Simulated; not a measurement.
**Where Ga_i (6-fold void) puts its levels in the gap of AlGaN2 (P3m1)**

Aim: at which Fermi levels does Ga_i (6-fold void) in AlGaN2 (P3m1) change its charge? The model is a cell of 72 host atoms with 1 Ga put in.

Calculated with an electronic-structure code; place-levels on PBEsol runs: charge-transition levels and formation energies with image-charge correction and potential alignment at the atomic sites.

### 1. Starting point

The cell holds 73 atoms: 18 Al, 19 Ga and 36 N. Its edges and angles: a = 9.440 Å, b = 9.440 Å, c = 10.193 Å, α = 90.0°, β = 90.0°, γ = 120.0°. It derives from AlGaN2 (space group P3m1). Nearest the centre at fractional (0.209, 0.271, 0.152): Ga73 at 0.00 Å, N3 at 1.86 Å, N11 at 1.86 Å, Al37 at 1.86 Å, Ga2 at 1.86 Å, Ga10 at 1.86 Å, N36 at 1.93 Å, N51 at 2.80 Å.

Coordinates:

```xyz
73
Lattice="9.4401 0.0000 0.0000 -4.7200 8.1753 0.0000 0.0000 0.0000 10.1926" Properties=species:S:1:pos:R:3 pbc="T T T"
Al    0.0000    0.0000    5.0939
Ga    1.5733    0.9084    2.5339
N     1.5733    0.9084    0.5736
N     0.0000    0.0000    3.1959
Al    0.0000    0.0000   10.1902
Ga    1.5733    0.9084    7.6302
N     1.5733    0.9084    5.6700
N     0.0000    0.0000    8.2923
Al   -1.5733    2.7251    5.0939
Ga    0.0000    3.6335    2.5339
N     0.0000    3.6335    0.5736
N    -1.5733    2.7251    3.1959
Al   -1.5733    2.7251   10.1902
Ga    0.0000    3.6335    7.6302
N     0.0000    3.6335    5.6700
N    -1.5733    2.7251    8.2923
Al   -3.1467    5.4502    5.0939
Ga   -1.5733    6.3586    2.5339
N    -1.5733    6.3586    0.5736
N    -3.1467    5.4502    3.1959
Al   -3.1467    5.4502   10.1902
Ga   -1.5733    6.3586    7.6302
N    -1.5733    6.3586    5.6700
N    -3.1467    5.4502    8.2923
Al    3.1467    0.0000    5.0939
Ga    4.7200    0.9084    2.5339
N     4.7200    0.9084    0.5736
N     3.1467    0.0000    3.1959
Al    3.1467    0.0000   10.1902
Ga    4.7200    0.9084    7.6302
N     4.7200    0.9084    5.6700
N     3.1467    0.0000    8.2923
Al    1.5733    2.7251    5.0939
Ga    3.1467    3.6335    2.5339
N     3.1467    3.6335    0.5736
N     1.5733    2.7251    3.1959
Al    1.5733    2.7251   10.1902
Ga    3.1467    3.6335    7.6302
N     3.1467    3.6335    5.6700
N     1.5733    2.7251    8.2923
Al    0.0000    5.4502    5.0939
Ga    1.5733    6.3586    2.5339
N     1.5733    6.3586    0.5736
N     0.0000    5.4502    3.1959
Al    0.0000    5.4502   10.1902
Ga    1.5733    6.3586    7.6302
N     1.5733    6.3586    5.6700
N     0.0000    5.4502    8.2923
Al    6.2934    0.0000    5.0939
Ga    7.8667    0.9084    2.5339
N     7.8667    0.9084    0.5736
N     6.2934    0.0000    3.1959
Al    6.2934    0.0000   10.1902
Ga    7.8667    0.9084    7.6302
N     7.8667    0.9084    5.6700
N     6.2934    0.0000    8.2923
Al    4.7200    2.7251    5.0939
Ga    6.2934    3.6335    2.5339
N     6.2934    3.6335    0.5736
N     4.7200    2.7251    3.1959
Al    4.7200    2.7251   10.1902
Ga    6.2934    3.6335    7.6302
N     6.2934    3.6335    5.6700
N     4.7200    2.7251    8.2923
Al    3.1467    5.4502    5.0939
Ga    4.7200    6.3586    2.5339
N     4.7200    6.3586    0.5736
N     3.1467    5.4502    3.1959
Al    3.1467    5.4502   10.1902
Ga    4.7200    6.3586    7.6302
N     4.7200    6.3586    5.6700
N     3.1467    5.4502    8.2923
Ga    0.6945    2.2177    1.5518
```

Known beforehand: the electronic dielectric constant, (5.11, 5.11, 5.28), and the static one, (9.11, 9.11, 10.27), from a response run on this crystal (DFPT, PBEsol) at that run's own cell.

The cell's shortest repeat is 9.4 Å.

### 2. The runs of each charge state

A transition level is the Fermi level at which two charge states cost the same, so each charge needs its own total energy, at its own relaxed structure.

Random displacements of about 0.05 Å break the site symmetry at the start, so that the relaxation can reach a distorted minimum if there is one. Forces are taken at one point at (¼, ¼, ¼). The cell holds 1 electron fewer than the neutral one, with a uniform background that keeps it neutral on the whole.

The sampling was tested on the host first: at the k-points planned (1x1x1 shifted 0.25 0.25 0.25) its energy lies -0.020 eV an atom from the dense-mesh value, under the bound of 0.02 eV set for this test; that bounds the host's error, not the defect's.

One state's input; the others differ in charge, spin, start and seed, and in occupations where the table says so.

The input, qp1.relax/input.yaml:

```yaml
crystal:
  lattice:
    - [3.14668549, 0.0, 0.0]
    - [-1.57334275, 2.72510957, 0.0]
    - [0.0, 0.0, 5.09631801]
  atoms:
    - { symbol: Al, position: [0.0, 0.0, 0.99952902] }
    - { symbol: Ga, position: [0.66666667, 0.33333333, 0.4972043] }
    - { symbol: "N", position: [0.66666667, 0.33333333, 0.11255905] }
    - { symbol: "N", position: [0.0, 0.0, 0.62710764] }
  supercell: [3, 3, 2]
  defects:
    - { interstitial: { symbol: Ga, position: [0.209209, 0.271271, 0.152244] } }
total_charge: 1
basis:
  ecutwfc: 420
  xc_grid: 2
hamiltonian:
  xc: pbesol
kpoints:
  mp_grid: { grid: [1, 1, 1], shift: [0.25, 0.25, 0.25] }
scf:
  occupations: { method: fixed }
  max_iter: 60
output:
  forces: true
  charged_corrections: { epsilon: [5.11, 5.11, 5.28], static_epsilon: [9.11, 9.11, 10.27] }
relax:
  f_tol: 0.02
  max_steps: 80
  random_displacement: { amplitude: 0.05, seed: 7773 }
checkpoint:
  write: "../qp1.relax.run"
  compress: false
  write_wavefunctions: true
  write_every: 100000
```

Launch:

```
> dft run input.yaml --threads 4 --pin off --max-ram 7536MiB --backend cpu --events-out ev --progress --plain --runs-dir out
```

The relaxed structure is kept and the sampling changed to a 2×2×2 shifted mesh.

The run of this state that the levels use, under PBEsol:

The input, qp1.point/input.yaml:

```yaml
crystal:
  checkpoint: "../qp1.relax.run"
  host: checkpoint
total_charge: 1
basis:
  ecutwfc: 420
  xc_grid: 2
hamiltonian:
  xc: pbesol
kpoints:
  mp_grid: { grid: [2, 2, 2], shift: [0.5, 0.5, 0.5] }
scf:
  occupations: { method: fermi_dirac, width: 0.01 }
  max_iter: 60
output:
  forces: true
  eigenvalues: true
  charged_corrections:
    epsilon: [5.11, 5.11, 5.28]
    static_epsilon: [9.11, 9.11, 10.27]
    defect_position: [0.209209, 0.271271, 0.152244]
  eigenstates: { localisation: true }
  populations: true
  band_densities: [{ bands: [v1, v1] }, { bands: [c1, c1] }]
  write_density: true
  write_potential: true
  volumetric_format: npy
  elf: true
checkpoint:
  read: "../qp1.relax.run"
  write: "../qp1.point.run"
  compress: false
  write_wavefunctions: false
  write_every: 100000
```

Relaxations under PBEsol at one point at (¼, ¼, ¼); times on 4 threads of Arm Neoverse V1, shared host:

```
charge  moment (μB)  occupations    outcome  steps  largest displacement against the far atoms (Å)     time
     0            1        fixed  converged     18                                            0.84    7 min
    +1            0        fixed  converged     17                                            0.72  3.3 min
    +2            1        fixed  converged     13                                            0.72  5.1 min
    +3            0        fixed  converged      9                                            0.80  1.9 min
```

Single points under PBEsol at a 2×2×2 shifted mesh; times on 4 threads of Arm Neoverse V1, shared host:

```
charge  moment (μB)  occupations    outcome     time
     0            1  fermi-dirac  converged  3.4 min
    +1            0  fermi-dirac  converged     98 s
    +2            1  fermi-dirac  converged  3.1 min
    +3            0  fermi-dirac  converged     92 s
```

Distances (Å) from Ga73 to the nearest atoms after relaxation with PBEsol:

```
charge  moment (μB)      1.       2.       3.       4.       5.       6.
     0            1  N 1.88  Ga 2.19  Al 2.48  Al 2.48  Ga 2.52  Ga 2.55
    +1            0  N 1.90   N 2.14   N 2.15  Ga 2.26  Al 2.43  Al 2.43
    +2            1  N 1.89   N 2.06   N 2.06  Ga 2.38  Ga 2.45  Ga 2.45
    +3            0  N 1.95   N 1.95   N 1.95  Ga 2.38  Ga 2.39  Ga 2.39
```

### 3. Levels against the band edges, PBEsol

A charged cell interacts with its images and the background, and its potential has another zero than the host's. place-levels removes the first by a point-charge model, screened by the static dielectric constant since the ions have relaxed around the charge, and the second by comparing potentials at atoms far from the defect.

The host is a run of the defect-free crystal in the same cutoffs, grids and k-points, so that basis and sampling errors cancel in part in the differences. Its band edges come from a run of the primitive cell that searches the zone for them. The host is run in a cell of 36 atoms on a matching mesh. Chemical potentials are energies per atom of Ga (alpha-Ga (Cmce)), run with the same functional and cutoff.

The input, levels.point.yaml:

```yaml
host:
  run: host.point.run
  levels_from: { run: edges.point.run }
states: [q0_M1.point.run, qp1.point.run, qp2_M1.point.run, qp3.point.run]
geometry_from:
  q0_M1.point.run: q0_M1.relax.run
  qp1.point.run: qp1.relax.run
  qp2_M1.point.run: qp2_M1.relax.run
  qp3.point.run: qp3.relax.run
  host.point.run: host.relax.run
chemical_potentials:
  Ga:
    energy: -3743.200989
    dataset: "<sha256 of the dataset>"
epsilon: [5.11, 5.11, 5.28]
static_epsilon: [9.11, 9.11, 10.27]
vertical:
  - { from: qp1.point.run, to: qp1.point_neutral.run }
  - { from: qp2_M1.point.run, to: qp2_M1.point_neutral.run }
  - { from: qp3.point.run, to: qp3.point_neutral.run }
```

Launch:

```
> dft place-levels levels.point.yaml -- --threads 4 --pin off --max-ram 7536MiB
```

Numbers of over 12 decimals in the logs are rounded to 6 here.

Log:

```text
[... repeated set-up lines and file paths are left out, and long positions are rounded to six places ...]
(+3/+2) 1.146 eV above the valence edge, 1.669 eV under the conduction edge
(+2/+1) 1.413 eV above the valence edge, 1.403 eV under the conduction edge
(+1/0) 3.262 eV above the valence edge, in the conduction band
formation energy of charge +3: +2.921 eV with the Fermi level at the valence edge
formation energy of charge +2: +4.067 eV with the Fermi level at the valence edge
formation energy of charge +1: +5.480 eV with the Fermi level at the valence edge
formation energy of charge 0: +8.742 eV with the Fermi level at the valence edge
vertical +1 to 0: no energy, since no alignment is typed
  the change from vertical[0].from (qp1.point.run) to vertical[0].to (qp1.point_neutral.run): by its potential at epsilon [5.11, 5.11, 5.28] it stands at 0.169 0.209 0.159, with an rms radius of about 4.4 Å (2.4 2.5 2.7 Å across the planes of the cell's [...]
vertical +2 to 0: no energy, since no alignment is typed
  the change from vertical[1].from (qp2_M1.point.run) to vertical[1].to (qp2_M1.point_neutral.run): by its potential at epsilon [5.11, 5.11, 5.28] it stands at 0.148 0.266 0.183, with an rms radius of about 3.6 Å (2.0 1.9 2.4 Å across the planes of the cell's [...]
vertical +3 to 0: no energy, since no alignment is typed
  the change from vertical[2].from (qp3.point.run) to vertical[2].to (qp3.point_neutral.run): by its potential at epsilon [5.11, 5.11, 5.28] it stands at 0.118 0.217 0.186, with an rms radius of about 3.7 Å (2.1 2.1 2.3 Å across the planes of the cell's [...]
  edges by pbesol of host.levels_from (edges.point.run), its mesh sampled to repeats of 30.58 Å (the valence edge +0.089 eV and the conduction edge -0.757 eV from those of the host's own run), gap 2.815 eV; the host is sampled to repeats of 18.88 Å
  the defect's cells are sampled to repeats of 18.88 Å, like sampling
  charge +3: -94283.4920 eV with its correction of +2.859 eV, at epsilon [9.11, 9.11, 10.27], aligned at sites: +0.2491 eV, mean over 31 atomic sites at or beyond 4.72 Å from the defect at [0.2092, 0.2713, 0.1522], with -0.000590 for the charge's moments and [...]
  charge +2: -94273.9287 eV with its correction of +1.445 eV, at epsilon [9.11, 9.11, 10.27], aligned at sites: +0.2532 eV, mean over 31 atomic sites at or beyond 4.72 Å from the defect at [0.2092, 0.2713, 0.1522], with +0.000000 for the charge's moments and [...]
  charge +1: -94264.0992 eV with its correction of +0.516 eV, at epsilon [9.11, 9.11, 10.27], aligned at sites: +0.2818 eV, mean over 31 atomic sites at or beyond 4.72 Å from the defect at [0.2092, 0.2713, 0.1522], with +0.000000 for the charge's moments and [...]
  charge 0: +0.000 eV for its dipole among its images, +0.019 omitted
  of states[3] (qp3.point.run): it parts from the run at its places by a charge that spreads by about 2.1 Å along one vector (1.4 Å or more is wide), by its potential at epsilon [5.11, 5.11, 5.28], taken for that of held ions (one typed too small widens it), [...]
  of states[2] (qp2_M1.point.run): it parts from the run at its places by a charge that spreads by about 2 Å along one vector (1.4 Å or more is wide), by its potential at epsilon [5.11, 5.11, 5.28], taken for that of held ions (one typed too small widens it), [...]
  of states[1] (qp1.point.run): it parts from the run at its places by a charge that spreads by about 2.5 Å along one vector (1.4 Å or more is wide), by its potential at epsilon [5.11, 5.11, 5.28], taken for that of held ions (one typed too small widens it), [...]
  of vertical[0].from (qp1.point.run): it parts from the run at its places by a charge that spreads by about 2.5 Å along one vector (1.4 Å or more is wide), by its potential at epsilon [5.11, 5.11, 5.28], taken for that of held ions (one typed too small [...]
  of vertical[0].to (qp1.point_neutral.run): its moments are held at its close (magnetization.spin_locking), by a field of 0.127 eV a Bohr magneton, and its energy and levels are of the state that this holds: a run that lets them go can end lower
  of vertical[1].from (qp2_M1.point.run): it parts from the run at its places by a charge that spreads by about 2 Å along one vector (1.4 Å or more is wide), by its potential at epsilon [5.11, 5.11, 5.28], taken for that of held ions (one typed too small [...]
  vertical[1].to (qp2_M1.point_neutral.run): levels filled in part (TS 0.004 eV): its energy is of no whole electron's
  of vertical[1].to (qp2_M1.point_neutral.run): its moments are held at its close (magnetization.spin_locking), by a field of 0.195 eV a Bohr magneton, and its energy and levels are of the state that this holds: a run that lets them go can end lower
  of vertical[2].from (qp3.point.run): its displacements don't fall off away from the defect: farther atoms stand 0.039 Å off the host's places. [...]
  vertical[2].to (qp3.point_neutral.run): levels filled in part (TS 0.004 eV): its energy is of no whole electron's
  of vertical[2].to (qp3.point_neutral.run): its displacements don't fall off away from the defect: farther atoms stand 0.039 Å off the host's places. [...]
```

Elapsed: 0.55 s, on 4 threads of Arm Neoverse V1, shared host.

(Continued in part 2 of 2.)

[Logs are printed without paths, hosts, clocks, repeated set-up lines and the standing remarks that a program may print on its own settings, such as how far it seeks lower states.]

[Hosts, paths, dates, database ids (printed as entryN), source tags and the programs' standing remarks are cut or masked in the printed files.]

[Where a table of states has a column of steps, it counts the stored structures, which are thinned; the runs took as many ionic steps or more.]

[A defect's name tells the site on which it was built; relaxed atoms can leave that site.]

[For some hosts the program warned that the k-mesh of the response run may be too coarse for force constants and the static dielectric constant; such warnings are not shown here.]
